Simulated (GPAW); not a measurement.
## Energy-loss spectra of Si2Mo at finite momentum

What would EELS show for Si2Mo at finite q? The cell comes from an older database entry, whose edges can differ from later determinations, mostly by under a per cent.

Program: GPAW 26.7.0. Level of theory: DFT, PBE, plane-wave PAW (GPAW data sets), scalar-relativistic, RPA, finite momentum transfer. Results are calculated unless marked as measured.

The database entry behind the starting cell is an old determination (1927), so it need not match the best structure at ambient conditions.

**1. Starting point**

Symmetry: I4/mmm, No. 139, tetragonal system. The conventional cell has a = 3.200 Å, b = 3.200 Å, c = 7.861 Å, α = 90.00°, β = 90.00°, γ = 90.00°. Nearest to Mo lie 10 Si at 2.62 Å. Nearest to Si lie 5 Si at 2.61 to 2.63 Å and 5 Mo at 2.62 Å. Farther neighbours are not listed.

Coordinates:

```
Mo Si
1.0
    -1.60000    1.60000    3.93050
     1.60000   -1.60000    3.93050
     1.60000    1.60000   -3.93050
Mo Si
1 2
Direct
  0.00000 0.00000 0.00000
  0.66700 0.66700 0.00000
  0.33300 0.33300 0.00000
```

**2. Bands for the response**

The response needs many more empty bands than the density does.

This step: DFT, PBE, plane-wave PAW (GPAW data sets), scalar-relativistic, bands at fixed density (GPAW 26.7.0).

The input, nscf.py:

```python
from ase.dft.bandgap import bandgap
from gpaw import GPAW, FermiDirac

calc = GPAW('gs.gpw').fixed_density(kpts={'size': (18, 18, 18), 'gamma': True}, nbands=36, convergence={'bands': 30},
                                    occupations=FermiDirac(0.05), txt='nscf.txt')
print('gap (eV)', bandgap(calc, output=None)[0])
print('direct gap (eV)', bandgap(calc, direct=True, output=None)[0])
calc.write('full.gpw', mode='all')
```

Launch:

```console
> OMP_NUM_THREADS=1 python nscf.py
```

Numbers of over 12 decimals in the logs are rounded to 6 here.

The program printed:

```text
Diagonalizing LCAO Hamiltonian
Converting LCAO to pw mode
convergence criteria:
- Maximum integral of absolute [eigenst]ate change: 4e-08 eV^2 / valence electron
maximum number of iterations: 150

SCF iterations
|iter     |      energy | eigst |  dens |
|iter:   1||             | +2.79 |       |
|iter:   2||             | +0.97 |       |
|iter:   3||             | -0.33 |       |
[...]
|iter:   9||             | -6.58 |       |
|iter:  10||             | -7.34 |       |
|iter:  11||             | -8.11c|       |
SCF steps: 11
  __  _  _
 | _ |_)|_||  |
 |__||  | ||/\| - 26.7.0

Versions:
  Python: 3.12.14
  ASE:    3.29.0
  Numpy:  2.5.5
  Scipy:  1.18.1
  Libxc:  7.0.0

Input parameters:
  mode=PW(ecut=400.0),
  convergence={'bands': 30},
  gpts=array([21, 21, 21]),
  kpts=MonkhorstPack(size=(18, 18, 18), gamma=True),
  maxiter=150,
  nbands=36,
  occupations=Occupations(name='fermi-dirac', width=0.05, fixmagmom=False),
  parallel={},
  xc=XC(name='PBE')

--- standard output ---
gap (eV) 0.0
direct gap (eV) 0.0
```

The job ended after 5.2 min (1 thread of Arm Neoverse V2, shared host; peak memory 0.44 GiB).

**3. Loss at finite momentum**

The inverse dielectric function at finite momentum is what electrons and inelastic X-rays measure.

This step: DFT, PBE, plane-wave PAW (GPAW data sets), scalar-relativistic, RPA, finite momentum transfer (GPAW 26.7.0).

The input, eels.py:

```python
import numpy as np
from gpaw.response.df import DielectricFunction

df = DielectricFunction('full.gpw', frequencies={'type': 'nonlinear', 'domega0': 0.03, 'omega2': 8},
                        ecut=80,
                        eta=0.1,
                        nbands=30,
                        txt='df.txt')
for i, q_c in enumerate([[0.0555555556, 0.0555555556, 0.0000000000], [0.1666666667, 0.1666666667, 0.0000000000], [0.3333333333, 0.3333333333, 0.0000000000], [0.5000000000, 0.5000000000, 0.0000000000], [0.7777777778, 0.7777777778, 0.0000000000], [1.0000000000, 1.0000000000, 0.0000000000]]):
    df.get_eels_spectrum(xc='RPA', q_c=np.array(q_c), filename=f'eels_{i}.csv')
```

Launch:

```console
> OMP_NUM_THREADS=1 python eels.py
```

The program printed:

```text
Using integrator: PointIntegrator
NonLinearFrequencyDescriptor(from 0.000 to 86.247 eV, 527 points)
Nonperiodic BCs:  [False False False]
Using integrator: PointIntegrator
NonLinearFrequencyDescriptor(from 0.000 to 86.247 eV, 527 points)
Nonperiodic BCs:  [False False False]
Using integrator: PointIntegrator

Calculating chi0 body with:
    Ground state adapter containing:
    Number of spins: 1
    Number of kpoints: 5832
    Number of irreducible kpoints: 480
    Number of completely occupied states: 8
    Number of partially occupied states: 13

    Linear response parametrization:
    q_c: [0.0555555556, 0.0555555556, 0.0]
    Number of frequency points: 527
    Planewave cutoff: 80.0
    Number of bands: 30
    Number of planewaves: 73
    Broadening (eta): 0.1

Integrating chi0 body.

Symmetries of q_c:
    Direct symmetries (Uq -> q): 2
    Indirect symmetries (TUq -> q): 0
In total 2 allowed symmetries.

3078 groups of equivalent kpoints. 47.222222% reduction.

Integral kind: spectral function
```

Elapsed: 13 min, on 1 thread; peak memory 0.4 GiB.

Read-outs, printed or worked out from the files:

* centre of weight of the strongest loss peak in the window: 22.15 eV

The loss function −Im 1/ε(q,E) has structure finer than the step of the table below, so its rows give means over 2 eV, whole bins alone (the curve runs from 0 to 28.0 eV). Peaks (eV: height): q = 0.18 Å⁻¹ 22.2: 6.88; q = 0.53 Å⁻¹ 23.3: 5.14; q = 1.07 Å⁻¹ 26.3: 4.84; q = 1.60 Å⁻¹ 27.1: 3.41; q = 2.49 Å⁻¹ 25.6: 0.627.

The momentum lies along (0.61, 0.61, 0.50); shown as far as the bands summed reach, 28 eV; sum at mesh points, not converged in k. The loss function −Im 1/ε(q,E) by energy loss; means over each step:

```
energy loss (eV)  q = 0.18 Å⁻¹  q = 0.53 Å⁻¹  q = 1.07 Å⁻¹  q = 1.60 Å⁻¹  q = 2.49 Å⁻¹
               2        0.0171        0.0174        0.0128        0.0139        0.0141
               4        0.0368        0.0407        0.0483        0.0583        0.0520
               6        0.0461        0.0610        0.0893        0.0909        0.0912
               8        0.0586        0.0778         0.123         0.125         0.120
              10        0.0829         0.109         0.151         0.182         0.141
              12         0.123         0.152         0.214         0.219         0.177
              14         0.176         0.200         0.279         0.309         0.235
              16         0.260         0.284         0.349         0.412         0.278
              18         0.571         0.577         0.549         0.527         0.316
              20          2.31          1.60         0.944         0.659         0.364
              22          6.03          4.17          1.35         0.782         0.409
              24          3.15          4.28          2.26         0.951         0.522
              26         0.907          1.57          4.15          2.10         0.580
```

**4. Summary of results**

- centre of weight of the strongest loss peak in the window (loss at finite momentum, q = 0.18 per Å): 22.1 eV

In words: At q = 0.18 Å⁻¹ the loss function has distinct maxima near 22.2 eV. Heights and fine structure depend on the k-mesh and the broadening typed. The window ends at 28 eV, and stronger loss can lie above it. 

[Machine, clock and banner lines and Python warnings are left out of the logs.]

[Logs are printed without paths, hosts, clocks, repeated set-up lines and the standing remarks that a program may print on its own settings, such as how far it seeks lower states.]

[Hosts, paths, dates, database ids (printed as entryN), source tags and the programs' standing remarks are cut or masked in the printed files.]
